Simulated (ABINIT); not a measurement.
# Beyond one shot: TlCl (Pm-3m), part 3 of 3

Aim: iterate the self-energy on TlCl (Pm-3m) and follow the gap from cycle to cycle.

ABINIT 10.8.3; PBE and many-body steps on it, plane waves. Known limits of the many-body steps: not at the basis limit; no spin-orbit coupling; coarse k mesh.

So far. Step 10 (evGW, cycle 1): Against G0W0 in ABINIT (4×4×4 mesh, 82 bands, screening to 130.6 eV, Godby-Needs plasmon pole), the gap moves by +0.498 eV. Step 13 (evGW, cycle 2): Against the cycle before, the gap moves by +0.042 eV.

The database entry behind the starting cell differs from later determinations by our own check (0.1 to 0.3 % short, probably kX units), so it need not match the best structure at ambient conditions.

## (15) Screening, 4×4×4 mesh, 82 bands, screening to 130.6 eV

This step: RPA screening on PBE from quasiparticle energies, plane waves, norm-conserving pseudopotentials.

Contents of run.abi:

```
acell 3*1.0 Angstrom
rprim 
  3.834000000000 0.000000000000 0.000000000000
  0.000000000000 3.834000000000 0.000000000000
  0.000000000000 0.000000000000 3.834000000000
ntypat 2
znucl 81 17
natom 2
typat 1 2
xred 
  0.000000000000 0.000000000000 0.000000000000
  0.500000000000 0.500000000000 0.500000000000
pp_dirpath "pseudos"
pseudos "Tl.upf, Cl.upf"
ecut 34
ngkpt 4 4 4
nshiftk 1
shiftk 0 0 0
kptopt 1
chksymbreak 0
istwfk *1
occopt 1
irdwfk 1
optdriver 3
nband 82
ecuteps 4.8
inclvkb 2
awtr 1
symchi 1
irdqps 1
gwcalctyp 10
nqptdm 9
qptdm 
  0.2500000000 0.0000000000 0.0000000000
  0.5000000000 0.0000000000 0.0000000000
  0.2500000000 0.2500000000 0.0000000000
  0.5000000000 0.2500000000 0.0000000000
  0.5000000000 0.5000000000 0.0000000000
  0.2500000000 0.2500000000 0.2500000000
  0.5000000000 0.2500000000 0.2500000000
  0.5000000000 0.5000000000 0.2500000000
  0.5000000000 0.5000000000 0.5000000000
indata_prefix "in"
outdata_prefix "out"
tmpdata_prefix "tmp"
```

Contents of mrgscr.stdin:

```
2
merged
q0_SCR
out_SCR
1
```

The run is started by

```sh
$ OMP_NUM_THREADS=1 mpirun -n 8 abinit run.abi > log; mrgscr < mrgscr.stdin
```

Numbers of over 12 decimals in the logs are rounded to 6 here.

Log:

```text
.Version 10.8.3 of ABINIT. v10.8.2 released Aug 2026.

 Symmetries : space group Pm -3 m (#221); Bravais cP (primitive cubic)
[... echo of the input left out ...]
== DATASET  1 ==================================================================
-   mpi_nproc: 8, omp_nthreads: 1 (-1 if OMP is not activated)

--- !DatasetInfo
iteration_state: {dtset: 1, }
dimensions: {natom: 2, nkpt: 10, mband: 82, nsppol: 1, nspinor: 1, nspden: 1, mpw: 3695, }
cutoff_energies: {ecut:  34.0, pawecutdg:  -1.0, }
[...]
q-point number  1        q = ( 0.250000, 0.000000, 0.000000) [r.l.u.]
--------------------------------------------------------------------------------
[... chi0 elements left out ...]
  Average fulfillment of the sum rule on Im[epsilon] for q-point    2 :     84.69  [%]

--------------------------------------------------------------------------------
  q-point number  2        q = ( 0.500000, 0.000000, 0.000000) [r.l.u.]
--------------------------------------------------------------------------------
[... chi0 elements left out ...]
  Average fulfillment of the sum rule on Im[epsilon] for q-point    3 :     76.10  [%]

 [... 7 further q-points ...]
```

The job ended after 8.7 s (8 MPI ranks of Arm Neoverse V2, shared host; peak memory 1.1 GiB).

This step gave:

```
plasma frequency                    : 26.17 eV
plane waves in the screening matrix : 179
```

This screening reads the quasiparticle levels of the cycle before.

## (16) evGW, cycle 3

This step: evGW on PBE, plane waves, norm-conserving pseudopotentials.

Edit run.abi of step 15 so:

```diff
@@ -23,12 +23,10 @@
 irdwfk 1
-optdriver 3
+optdriver 4
 nband 82
-ecuteps 4.8
-inclvkb 2
-awtr 1
-symchi 1
-irdqps 1
 gwcalctyp 10
-nqptdm 9
-qptdm 
+ecutsigx 34
+symsigma 1
+nkptgw 10
+kptgw 
+  0.0000000000 0.0000000000 0.0000000000
   0.2500000000 0.0000000000 0.0000000000
@@ -42,2 +40,17 @@
   0.5000000000 0.5000000000 0.5000000000
+bdgw 
+  11 20
+  11 20
+  11 20
+  11 20
+  11 20
+  11 20
+  11 20
+  11 20
+  11 20
+  11 20
+ecuteps 4.8
+irdscr 1
+ppmodel 1
+irdqps 1
 indata_prefix "in"
```

The run is started by

```sh
$ OMP_NUM_THREADS=1 mpirun -n 8 abinit run.abi > log
```

Log:

```text
.Version 10.8.3 of ABINIT. v10.8.2 released Aug 2026.

 Symmetries : space group Pm -3 m (#221); Bravais cP (primitive cubic)
[... echo of the input left out ...]
== DATASET  1 ==================================================================
-   mpi_nproc: 8, omp_nthreads: 1 (-1 if OMP is not activated)

--- !DatasetInfo
iteration_state: {dtset: 1, }
dimensions: {natom: 2, nkpt: 10, mband: 82, nsppol: 1, nspinor: 1, nspden: 1, mpw: 3695, }
cutoff_energies: {ecut:  34.0, pawecutdg:  -1.0, }
[...]
.  kptgw no:  3; Maximum DeltaE = (   0.000   0.001) for band index:  1
[...]
.  kptgw no:  9; Maximum DeltaE = (  -0.002   0.000) for band index:  4
.  kptgw no: 10; Maximum DeltaE = (   0.003  -0.000) for band index:  8

== END DATASET(S) ==============================================================
================================================================================

 -outvars: echo values of variables after computation  --------
           etotal      0.0000000000E+00
            nband          82
             nkpt          10
          spgroup         221
 [... the other variables as echoed above ...]

 Calculation completed.
```

The job ended after 38 s (8 MPI ranks; peak memory 2.1 GiB; 5 min of CPU time).

Numbers from this step:

| Property | Result |
| --- | --- |
| quasiparticle gap on the mesh | 3.763 eV |
| gap of the density functional on the mesh | 2.082 eV |
| k of the valence top | 0.5, 0, 0 |
| k of the conduction bottom | 0.5, 0, 0 |
| least direct quasiparticle gap on the computed points | 3.763 eV |

Against the cycle before, the gap moves by +0.005 eV.

## (17) Side by side

Times are wall times on 8 MPI ranks of Arm Neoverse V2, shared host, good to a factor of about two. A run's time includes the screening step that it read.

| run | mesh | bands | screening cutoff (eV) | DFT gap (eV) | gap on the mesh (eV) | direct (eV) | ε∞ used | time |
| --- | --- | --- | --- | --- | --- | --- | --- | --- |
| G0W0 | 4×4×4 | 82 | 130.6 | 2.082 | 3.218 | 3.218 | 5.51 | 15 s |
| evGW0, cycle 1 | 4×4×4 | 82 | 130.6 | 2.082 | 3.485 | 3.485 | 5.51 | 48 s |
| evGW0, cycle 2 | 4×4×4 | 82 | 130.6 | 2.082 | 3.382 | 3.382 | 5.51 | 48 s |
| evGW0, cycle 3 | 4×4×4 | 82 | 130.6 | 2.082 | 3.388 | 3.388 | 5.51 | 48 s |
| evGW, cycle 1 | 4×4×4 | 82 | 130.6 | 2.082 | 3.716 | 3.716 | 4.44 | 51 s |
| evGW, cycle 2 | 4×4×4 | 82 | 130.6 | 2.082 | 3.758 | 3.758 | 4.27 | 51 s |
| evGW, cycle 3 | 4×4×4 | 82 | 130.6 | 2.082 | 3.763 | 3.763 | 4.25 | 51 s |

## (18) Results

* G0W0: 3.218 eV
* evGW0, cycle 1: 3.485 eV
* evGW0, cycle 2: 3.382 eV
* evGW0, cycle 3: 3.388 eV
* evGW, cycle 1: 3.716 eV
* evGW, cycle 2: 3.758 eV
* evGW, cycle 3: 3.763 eV
* known limits: not at the basis limit; no spin-orbit coupling; coarse k mesh

In words: Only the bands that the input lists are updated; the others, empty or deep, keep the functional's energies or take a rigid shift. The evGW loop starts from the last levels of evGW0, so its cycles and time come on top of those. evGW0 ends at 3.39 eV, +0.17 eV from G0W0, after 3 cycles that took 1.9 min beside the first screening; the last moved the gap by 0.006 eV. evGW ends at 3.76 eV, +0.54 eV from G0W0, after 3 cycles that took 2.5 min beside the first screening; the last moved the gap by 0.005 eV. The first cycle of evGW0 takes the full correction, without the factor Z, so it overshoots the one-shot value. Bands and cutoff are finite, so the gap is not at the basis limit. The miss can reach some tenths of an eV and take either sign; the mesh is an error of its own. The 4×4×4 mesh is coarse for this cell, which bears on the long-range parts of exchange and screening. Where an edge is built on 6p states of lead, bismuth or thallium, scalar-relativistic gaps usually stand too wide, by a few tenths to over one eV. In the updated screening the q = 0 part is built from Kohn-Sham bands under a rigid shift, the other q from the quasiparticle levels. The many-body steps are scalar-relativistic: spin-orbit coupling is not in them.

[Paths, hosts, dates, memory and timing lines, banners, echoed tables and standing remarks are left out of the program output.]

[Logs are printed without paths, hosts, clocks, repeated set-up lines and the standing remarks that a program may print on its own settings, such as how far it seeks lower states.]

[Runs of the session that timed out or met a known fault of the program may be left out.]

[Hosts, paths, dates, database ids (printed as entryN), source tags and the programs' standing remarks are cut or masked in the printed files.]

[G0W0 gaps are taken among the corrected bands and points alone; a level outside them can change the order at an edge.]

[Where the unnamed code stands beside ABINIT at settings called matched, ABINIT's density can come from a denser mesh and the files from another edition; pairs whose starting gaps differed by over 0.03 eV were left out, so agreement reads better than it is.]
